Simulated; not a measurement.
# Be2C: optical spectrum from first principles

Aim: the dielectric function of Be2C, and the optical constants that follow from it. The cell comes from an older database entry, whose edges can differ from later determinations, mostly by under a per cent.

Main program and level: unnamed code; DFT, PBE, plane-wave PAW, default files, scalar-relativistic, independent-particle optical response without local fields.

The database entry behind the starting cell differs from later determinations by our own check (0.1 to 0.3 % short, probably kX units), so it need not match the best structure at ambient conditions.

### Step 1. The starting structure

The structure is cubic, space group Fm-3m (No. 225). Conventional cell: a = 4.330 Å, b = 4.330 Å, c = 4.330 Å, α = 90.00°, β = 90.00°, γ = 90.00°. Nearest to C lie 8 Be at 1.87 Å. Be has 4 C at 1.87 Å nearest. Farther neighbours are not listed.

### Step 2. Ground state and bands

First the ground state: is it a metal or has it a gap?

This step: DFT, PBE, plane-wave PAW, default files, scalar-relativistic, ground state.

input.yaml reads:

```yaml
crystal:
  lattice:
    - [0.0, 2.165, 2.165]
    - [2.165, 0.0, 2.165]
    - [2.165, 2.165, 0.0]
  atoms:
    - { symbol: C, position: [0.0, 0.0, 0.0] }
    - { symbol: Be, position: [0.75, 0.75, 0.75] }
    - { symbol: Be, position: [0.25, 0.25, 0.25] }
kpoints:
  mp_grid: { grid: [9, 9, 9] }
  band_path:
    path:
      - [[0.0, 0.0, 0.0], [0.5, 0.0, 0.5], [0.5, 0.25, 0.75], [0.375, 0.375, 0.75], [0.0, 0.0, 0.0], [0.5, 0.5, 0.5], [0.625, 0.25, 0.625], [0.5, 0.25, 0.75], [0.5, 0.5, 0.5], [0.375, 0.375, 0.75]]
      - [[0.625, 0.25, 0.625], [0.5, 0.0, 0.5]]
    npoints: 6
scf:
  occupations: { method: fermi_dirac, width: 0.05 }
  n_extra_bands: 7
hamiltonian:
  xc: pbe
  pseudopotentials: { kind: paw }
output:
  forces: true
  stress: true
  populations: true
  write_bands: true
  write_density: true
  write_potential: true
  elf: true
  volumetric_format: npy
```

Command:

```sh
$ dft run input.yaml --threads 4 --pin off --max-ram 8192MiB --backend cpu --events-out ev --progress --plain --runs-dir out
```

Numbers of over 12 decimals in the logs are rounded to 6 here.

Output:

```text
scf.n_extra_bands = 7 over 4 filled bands (N_el = 8.0): the run solves 11 bands
Engine: dft, aarch64-unknown-linux-gnu
Pseudopotentials: kind: paw
Pseudopotential: C, paw, valence charge 4, recommended cutoff 420 eV (normal), C.paw
Pseudopotential: Be, paw, valence charge 2, recommended cutoff 420 eV (normal), Be.paw
Functional definition: PBE
  parameter kappa = 0.804
  parameter beta = 0.066725
  exchange = pbe_x(kappa = kappa, mu = beta*pi^2/3)
  correlation = pbe_c(beta = beta)
Crystal: 3 atoms, lattice volume = 20.296 Å³
Basis set: ecut = 420 eV, 411 PW (Γ), exchange–correlation on 48×48×48 points (8 copies of the dense FFT grid, shifted against one another)
Bands: 11, of which v1, the nominal top of the filled ones, is band 4 counted from 1 (3 counted from 0)
Symmetry: 48 space group operations
Space group: Fm-3m (ITA 225), of the structure as read, at distance tolerance 2.7e-5 Å
k-points: 35 of 729
Non-local potential: C, projectors of the file, l = 0: 2, l = 1: 2, l = 2: 1
Non-local potential: Be, projectors of the file, l = 0: 2, l = 1: 2, l = 2: 1
PAW form: soft (Blöchl's): semilocal exchange-correlation on the pseudo side does not see the compensation charge
PAW one-centre angular grid: C, 110 points (default); XC on 64 Gauss nodes
PAW one-centre angular grid: Be, 110 points (default); XC on 64 Gauss nodes
Initial density: superposition of atomic densities (neutral atoms: chi_scale 0, normalization atom), corrected by the library's trained network
Initial wavefunctions: pseudopotential atomic-orbital guess
Functional: x = pbe(κ = 0.804, μ = 0.219515), c = pbe(β = 0.066725)
SCF iter   1: F=—  HF=-437.171966 eV  |F-HF|=—  |Δ(HF+E_count)|=         —  Δρ=6.52e-4  dr2=1.80e-5  ethr=1.77e-3  ⟨swp⟩=5.4  Hψ=2538  notcnv=0  defer=1
preconditioner: auto → none  [insulator: Δε(μ)=1.312 eV  Ē_g=16.930 eV  σ=0.050 eV  W_gap=1.00  n_scr=0 (ndim 8)  ℏωp=23.3 eV  f_vac=0.000  D(μ)=0.00/eV (n_scr^D=0)  ε∞_Penn≈2.9]
SCF iter   2: F=—  HF=-437.172160 eV  |F-HF|=—  |Δ(HF+E_count)|=   1.94e-4  Δρ=3.32e-4  dr2=4.76e-6  ethr=2.25e-7  ⟨swp⟩=2.3  Hψ=815  notcnv=0  defer=1
SCF iter   3: F=—  HF=-437.172139 eV  |F-HF|=—  |Δ(HF+E_count)|=   2.17e-5  Δρ=9.19e-5  dr2=1.91e-6  ethr=5.95e-8  ⟨swp⟩=2.0  Hψ=458  notcnv=0  defer=1
SCF iter   4: F=—  HF=-437.172138 eV  |F-HF|=—  |Δ(HF+E_count)|=   5.49e-7  Δρ=2.90e-5  dr2=1.80e-7  ethr=2.38e-8  ⟨swp⟩=1.6  Hψ=384  notcnv=0  defer=1
iter 5 did not close the SCF: its close was put off for the readings that it lacked (scf_convergence_deferred on its scf_iter line)
SCF iter   5: F=-437.172138 eV  HF=-437.172138 eV  |F-HF|=4.38e-9  |Δ(HF+E_count)|=   3.96e-8  Δρ=5.80e-6  dr2=6.88e-9  ethr=2.25e-9  ⟨swp⟩=2.2  Hψ=443  notcnv=0  defer=1
SCF iter   6: F=-437.172138 eV  HF=-437.172138 eV  |F-HF|=1.95e-10  |Δ(HF+E_count)|=   1.29e-9  Δρ=1.21e-6  dr2=3.02e-10  ethr=8.60e-11  ⟨swp⟩=6.8  Hψ=1847  notcnv=0
SCF 1 converged in 6 iterations: F = -437.172138 eV  dr2 = 3.02e-10
  greatest PAW one-centre occupation: 0.622 electrons in one spin orbital (limit 2), on the C atom at site 0 (counted from 0), in its partial waves of l = 0
NSCF: frozen V_eff on 62 k-points
SCF converged after 6 iterations
Free energy (F): -437.172138 eV
Harris-Foulkes:  -437.172138 eV  (|F-HF|=1.95e-10)
Internal energy: -437.172138 eV  (E = F + TS)
E sigma→0 (E₀):  -437.172138 eV
Entropy (-TS):   -0.000000 eV (-0.000 meV/atom)
Fermi energy:    10.218623 eV
--- Per-component energies (eV) ---
  E_band       = 25.180392
  E_kinetic    = 135.250182
  E_local      = -87.386232  (includes V_loc(G=0)·N_el)
  E_nonlocal   = 35.288404
  E_hartree    = 27.467876
  E_xc         = -89.287586
  E_vxc        = -103.426740  (∫ρ·V_xc dr)
  E_paw        = -218.372405  (= ΣΔE_a)
  E_vpaw       = -9.481137  (= ΣTr[D̂ρ^β])
  E_aug_tail   = 0.000007  (compensation charges beyond the density's cutoff)
  E_ewald      = -240.132385
  E_smearing   = -0.000000  (= −TS)
  E_closure    = 0.000000  (closes the sum)
  Σ components = -437.172138   (vs F -437.172138, Δ=0.00e0)
--- Forces (eV/Å), atoms counted from 1 ---
  atom   1  C     -0.00000000     0.00000000     0.00000000
  atom   2  Be     0.00000000    -0.00000000    -0.00000000
  atom   3  Be     0.00000000    -0.00000000     0.00000000
  max |Σ_I F_I| component: 1.02e-16 eV/Å
--- Stress (GPa, compression-positive) ---
       -0.221815      -0.000000       0.000000
        0.000000      -0.221815       0.000000
        0.000000      -0.000000      -0.221815
  P = ⅓ Tr σ = -0.2218 GPa (-2.218 kbar)
--- Band table (eV; the first three rows and the last of 35) ---
  k-point 0: bands = [-5.4483, 9.5788, 9.5788, 9.5788, 13.7140, 13.7140, 13.7140, 16.3198, ... 3 higher]
  k-point 1: bands = [-5.2517, 8.0162, 9.2157, 9.2157, 14.2437, 14.2437, 14.6602, 16.7935, ... 3 higher]
  k-point 2: bands = [-4.6720, 5.4019, 8.5642, 8.5642, 14.9984, 14.9984, 15.5802, 17.9278, ... 3 higher]
  k-point 34: bands = [-1.6490, 2.8591, 3.9186, 4.2995, 15.0307, 17.5868, 18.3250, 20.5134, ... 3 higher]
--- Löwdin populations: 3 sites ---
  site symbol       q [e]
     0      C      6.2928
     1     Be      0.5518
     2     Be      0.5518
  spilling = 0.075450 (of n_electrons = 8.000000)
```

Run time: 0.6 s. Hardware: 4 threads of Arm Neoverse V2, shared host; peak memory 0.26 GiB; 1.3 s of CPU time.

Read-outs, printed or worked out from the files:

| Item | Value |
| --- | --- |
| free energy | -437.1721 eV |
| Fermi energy | 10.22 eV |
| gap by band count | 1.314 eV |
| electrons | 8 |
| symmetry operations | 48 |
| pressure | -0.2218 GPa |
| volume | 20.30 Å³ |
| gap on the path | 1.170 eV |
| least direct gap on the path | 4.135 eV |

There is a gap, 1.17 eV on the path, so no carriers' term is needed. The cell is left with a pressure of -0.2 GPa, as it stands unrelaxed at this level.

The electronic bands at the labelled points (eV, zero at the Fermi level; v1 is the highest filled band, c1 the lowest empty one):

| point | v4 | v3 | v2 | v1 | c1 | c2 | c3 | c4 |
| --- | --- | --- | --- | --- | --- | --- | --- | --- |
| Γ | -15.67 | -0.64 | -0.64 | -0.64 | 3.50 | 3.50 | 3.50 | 6.10 |
| halfway | -14.38 | -3.79 | -3.75 | -3.75 | 3.49 | 4.26 | 7.83 | 7.83 |
| X | -12.06 | -7.41 | -5.36 | -5.36 | 0.53 | 5.09 | 12.61 | 12.61 |
| halfway | -11.91 | -7.17 | -6.20 | -5.76 | 2.31 | 6.15 | 10.54 | 12.49 |
| W | -11.73 | -6.89 | -6.54 | -6.54 | 5.08 | 7.49 | 8.88 | 8.88 |
| halfway | -11.83 | -7.30 | -6.83 | -5.38 | 3.74 | 7.82 | 8.87 | 10.54 |
| K | -11.90 | -7.48 | -6.92 | -4.62 | 2.67 | 7.65 | 10.91 | 10.94 |
| halfway | -14.22 | -5.69 | -4.24 | -1.73 | 5.25 | 5.62 | 7.08 | 7.58 |
| Γ | -15.67 | -0.64 | -0.64 | -0.64 | 3.50 | 3.50 | 3.50 | 6.10 |
| halfway | -14.69 | -5.46 | -1.80 | -1.80 | 4.85 | 4.85 | 5.53 | 7.98 |
| L | -12.81 | -9.36 | -2.47 | -2.47 | 4.38 | 4.38 | 6.36 | 9.18 |
| halfway | -12.46 | -8.84 | -4.50 | -3.47 | 3.86 | 6.64 | 8.06 | 9.95 |
| U | -11.90 | -7.48 | -6.92 | -4.62 | 2.67 | 7.65 | 10.91 | 10.94 |
| halfway | -11.83 | -7.30 | -6.83 | -5.38 | 3.74 | 7.82 | 8.87 | 10.54 |
| W | -11.73 | -6.89 | -6.54 | -6.54 | 5.08 | 7.49 | 8.88 | 8.88 |
| halfway | -12.35 | -8.67 | -4.75 | -4.02 | 4.52 | 5.95 | 9.13 | 9.99 |
| L | -12.81 | -9.36 | -2.47 | -2.47 | 4.38 | 4.38 | 6.36 | 9.18 |
| halfway | -12.46 | -8.84 | -4.50 | -3.47 | 3.86 | 6.64 | 8.06 | 9.95 |
| K | -11.90 | -7.48 | -6.92 | -4.62 | 2.67 | 7.65 | 10.91 | 10.94 |
| jump to U | -11.90 | -7.48 | -6.92 | -4.62 | 2.67 | 7.65 | 10.91 | 10.94 |
| halfway | -11.98 | -7.29 | -6.19 | -5.17 | 1.38 | 5.68 | 12.09 | 12.12 |
| X | -12.06 | -7.41 | -5.36 | -5.36 | 0.53 | 5.09 | 12.61 | 12.61 |

The electronic bands as a text plot (rows in eV, shown from -8.6 to 6.5 only):

```
    6.2 |++++                   ++++   +++          ++  +
    5.6 |  ++      +         +++      +    +          +   +    +
    5.0 |     +++++   +      +++    ++++  +       +++  + +      +
    4.3 | +  +       +     ++  +++ +++  ++++     +   ++++++
    3.7 |+++++      +  +  +     ++++        ++             ++
    3.1 |               +                     + +
    2.4 |                +                     +             ++
    1.8 |     ++
    1.2 |       +  +                                           +
    0.5 |        ++                                             +
   -0.1 |
   -0.7 |*                     *****
   -1.4 | *                     ** ***
   -2.0 |  **                ** **    **
   -2.6 |  **              **  *        ***            ***
   -3.3 |                           **     **         *   **
   -3.9 |    *            *    *             *       **     *
   -4.5 |     **        **   **             * **     *     * **
   -5.2 |     *****    *   **         *         *   *          **
   -5.8 |         ***        **              *   * **       *
   -6.4 |           ***   *                   *   **           *
   -7.1 |       *  ******* **          *       ****          ***
   -7.7 |        **     ***                   ***  *         *  *
   -8.3 |                                    *      *       *
         Γ       X    W  K        Γ      L     U  W     L   K|U X
```

ELF in the ac plane of a cell with a along [110], b along [-110] and c along [001] of the cube at fractional y = 0.000, with atoms of C and Be within 0.2 Å of it. It is the smooth field of the valence electrons, not physical close to the nuclei.

Ten even steps from '_' (0.00) to '@' (0.80), each cell a mean:
```
==%%@@##==##@@##==**@@@@++++@@@@++
@@@@@@==..==@@@@%%@@@@##::::##@@@@
%%%%++..__..**%%%%%%##--____--##%%
==--::______::======--..____..--==
......::::::..........::::::::....
____::--==--::______..--====--..__
__..::------::..____..::----::..__
::::..........::::::::........::::
**++--______--++****++..____..++**
@@@@##::__::##@@@@@@%%++____++@@@@
##@@@@**--**@@@@##%%@@%%--==%%@@%%
..##@@##++##@@##..==@@@@++**@@@@--
```

Electrostatic potential energy in the ac plane of a cell with a along [110], b along [-110] and c along [001] of the cube at fractional y = 0.000, with atoms of C and Be within 0.2 Å of it. With pseudopotentials it is smooth inside the atoms' cores, unlike the true potential.

Ten even steps from '0' (-48 eV) to '9' (11 eV), each cell a mean:
```
04888884017988961
68864688678745787
99731379998511589
99842489999622699
99976799999866899
99999999999999999
99988899999988999
99864689999744799
99731379998511599
89842489888622688
36876786348866884
03899982006999960
```

### Step 3. Spectrum

With the density converged, the vertical transitions are summed over the zone.

This step: DFT, PBE, plane-wave PAW, default files, scalar-relativistic, independent-particle optical response without local fields.

input.yaml, the sections that differ from step 2:

```yaml
kpoints:
  mp_grid: { grid: [9, 9, 9] }
scf:
  occupations: { method: fixed }
output:
  optics:
    e_range: [0, 20]
    de: 0.05
    sigma: 0.15
    nscf_kmesh: { grid: [10, 10, 10] }
    bands: { spectra_wanted_up_to: 20 }
# crystal, hamiltonian: as in step 2
```

Output:

```text
[...]
Crystal: 3 atoms, lattice volume = 20.296 Å³
Basis set: ecut = 420 eV, 411 PW (Γ)
Bands: 8, of which v1, the nominal top of the filled ones, is band 4 counted from 1 (3 counted from 0)
Symmetry: 48 space group operations
[...]
k-points: 35 of 729
[...]
SCF iter   1: F=—  HF=-437.171922 eV  |F-HF|=—  |Δ(HF+E_count)|=         —  Δρ=6.53e-4  dr2=1.83e-5  ethr=1.77e-3  ⟨swp⟩=4.4  Hψ=1865  notcnv=0  defer=38
[...]
SCF iter   7: F=-437.172134 eV  HF=-437.172134 eV  |F-HF|=3.24e-12  |Δ(HF+E_count)|=  1.14e-10  Δρ=1.51e-7  dr2=4.62e-12  ethr=1.00e-12  ⟨swp⟩=2.1  Hψ=1139  notcnv=0
SCF 1 converged in 7 iterations: F = -437.172134 eV  dr2 = 4.62e-12
[...]
NSCF: frozen V_eff on 47 k-points
[...]
output.optics: what the bands over the 16 summed would add to eps1, eps2 and the energy-loss function is held between a lower and an upper bound (7 Lanczos steps). eps1, eps2 and their loss function (loss_summed_bands) are given on every row as the summed bands alone make them. Along an axis, on a row where the two bounds hold the loss function to about 1 % of the greater of itself and 0.5 % of |1/eps|, its cell (loss_completed) is given, with the completed eps1 and eps2 that it is formed of (a cell that is left empty reads nan in the table and null in the record). The two bounds hold it so along every axis on all 401 rows up to 20.000 eV. [rest of the remark cut]
SCF converged after 7 iterations
Free energy (F): -437.172134 eV
[...]
Internal energy: -437.172134 eV  (E = F + TS)
E sigma→0 (E₀):  -437.172134 eV
Fermi energy:    9.578859 eV
[...]
--- Band table (eV; the first three rows and the last of 35) ---
[...]
```

The job ended after 2.5 s (4 threads; peak memory 0.39 GiB).

Numbers from this step:

- electronic dielectric constant ε∞, mean over x, y and z (by symmetry where fewer were run): 7.246
- absorption onset, first axis (α over 10⁴ cm⁻¹, or the direct gap if that lies higher): 4.135 eV
- main peak of Im epsilon, first axis: 7.374 eV
- least direct gap on the mesh: 4.135 eV
- bands summed: 16
- spectra valid up to: 26.29 eV
- program's estimate of the k-sum error in Im epsilon: 0.11 %
- electrons in the f-sum: 7.170

The Im ε, any direction has structure finer than the step of the table below, so its rows give means over 1 eV, whole bins alone (the curve runs from 0 to 20 eV). Peaks (eV: height): 7.3: 34.2.

Im ε, any direction against photon energy; means over each step:

| photon energy (eV) | Im ε, any direction |
| --- | --- |
| 3 | 0 |
| 4 | 0.528 |
| 5 | 2.82 |
| 6 | 5.89 |
| 7 | 22.9 |
| 8 | 16.5 |
| 9 | 8.72 |
| 10 | 5.84 |
| 11 | 4.36 |
| 12 | 2.86 |
| 13 | 2.03 |
| 14 | 1.42 |
| 15 | 1.10 |
| 16 | 0.799 |
| 17 | 0.631 |
| 18 | 0.491 |
| 19 | 0.377 |

Table of Re ε, any direction by photon energy:

| photon energy (eV) | Re ε, any direction |
| --- | --- |
| 0.0 | 7.25 |
| 0.5 | 7.27 |
| 1.0 | 7.36 |
| 1.5 | 7.52 |
| 2.0 | 7.75 |
| 2.5 | 8.08 |
| 3.0 | 8.56 |
| 3.5 | 9.28 |
| 4.0 | 10.7 |
| 4.5 | 11.7 |
| 5.0 | 12.0 |
| 5.5 | 13.2 |
| 6.0 | 16.1 |
| 6.5 | 18.8 |
| 7.0 | 18.3 |
| 7.5 | -5.22 |
| 8.0 | -6.94 |
| 8.5 | -5.79 |
| 9.0 | -5.32 |
| 9.5 | -4.85 |
| 10.0 | -4.20 |
| 10.5 | -3.92 |
| 11.0 | -3.92 |
| 11.5 | -3.78 |
| 12.0 | -3.35 |
| 12.5 | -2.97 |
| 13.0 | -2.71 |
| 13.5 | -2.42 |
| 14.0 | -2.12 |
| 14.5 | -1.85 |
| 15.0 | -1.65 |
| 15.5 | -1.51 |
| 16.0 | -1.31 |
| 16.5 | -1.12 |
| 17.0 | -0.984 |
| 17.5 | -0.856 |
| 18.0 | -0.717 |
| 18.5 | -0.613 |
| 19.0 | -0.532 |
| 19.5 | -0.384 |
| 20.0 | -0.288 |

Table of loss function −Im 1/ε at q → 0, any direction by energy loss; read off at these points:

energy loss (eV), loss function −Im 1/ε at q → 0, any direction and a bar:
```
        3       0.00 
        4       0.00 
        5       0.02 
        6       0.02 
        7       0.03 
        8       0.06 #
        9       0.08 #
       10       0.11 ##
       11       0.13 ##
       12       0.15 ###
       13       0.18 ###
       14       0.22 ####
       15       0.28 #####
       16       0.34 ######
       17       0.46 ########
       18       0.65 ###########
       19       0.87 ###############
       20       1.73 ##############################
```

Reflectivity at normal incidence, any direction against photon energy; read off at these points:

| photon energy (eV) | reflectivity at normal incidence, any direction (%) |
| --- | --- |
| 0.0 | 21.0 |
| 1.0 | 21.3 |
| 2.0 | 22.2 |
| 3.0 | 24.1 |
| 4.0 | 28.3 |
| 5.0 | 31.4 |
| 6.0 | 37.8 |
| 7.0 | 51.5 |
| 7.6 | 63.7 |
| 8.0 | 60.0 |
| 9.0 | 56.4 |
| 10.0 | 54.2 |
| 11.0 | 55.5 |
| 12.0 | 57.7 |
| 13.0 | 58.0 |
| 13.4 | 59.2 |
| 14.0 | 58.7 |
| 15.0 | 57.2 |
| 16.0 | 58.7 |
| 17.0 | 56.1 |
| 18.0 | 54.9 |
| 19.0 | 55.5 |
| 20.0 | 47.0 |

Table of refractive index n and extinction k by photon energy:

| photon energy (eV) | n | k |
| --- | --- | --- |
| 0.0 | 2.69 | 0 |
| 0.5 | 2.70 | 0 |
| 1.0 | 2.71 | 0 |
| 1.5 | 2.74 | 0 |
| 2.0 | 2.78 | 0 |
| 2.5 | 2.84 | 0 |
| 3.0 | 2.93 | 0 |
| 3.5 | 3.05 | 0 |
| 4.0 | 3.27 | 0.0113 |
| 4.5 | 3.44 | 0.292 |
| 5.0 | 3.49 | 0.408 |
| 5.5 | 3.66 | 0.479 |
| 6.0 | 4.07 | 0.686 |
| 6.5 | 4.48 | 1.11 |
| 7.0 | 4.89 | 2.37 |
| 7.5 | 3.58 | 4.25 |
| 8.0 | 2.18 | 3.42 |
| 8.5 | 1.79 | 3.00 |
| 9.0 | 1.57 | 2.79 |
| 9.5 | 1.33 | 2.58 |
| 10.0 | 1.21 | 2.38 |
| 10.5 | 1.15 | 2.29 |
| 11.0 | 0.977 | 2.21 |
| 11.5 | 0.827 | 2.11 |
| 12.0 | 0.723 | 1.97 |
| 12.5 | 0.648 | 1.84 |
| 13.0 | 0.584 | 1.75 |
| 13.5 | 0.505 | 1.64 |
| 14.0 | 0.461 | 1.53 |
| 14.5 | 0.434 | 1.43 |
| 15.0 | 0.406 | 1.35 |
| 15.5 | 0.371 | 1.28 |
| 16.0 | 0.329 | 1.19 |
| 16.5 | 0.316 | 1.10 |
| 17.0 | 0.305 | 1.04 |
| 17.5 | 0.285 | 0.968 |
| 18.0 | 0.271 | 0.889 |
| 18.5 | 0.274 | 0.830 |
| 19.0 | 0.235 | 0.766 |
| 19.5 | 0.247 | 0.667 |
| 20.0 | 0.256 | 0.595 |

(Continued in part 2 of 2.)

[Logs are printed without paths, hosts, clocks, repeated set-up lines and the standing remarks that a program may print on its own settings, such as how far it seeks lower states.]

[Hosts, paths, dates, database ids (printed as entryN), source tags and the programs' standing remarks are cut or masked in the printed files.]
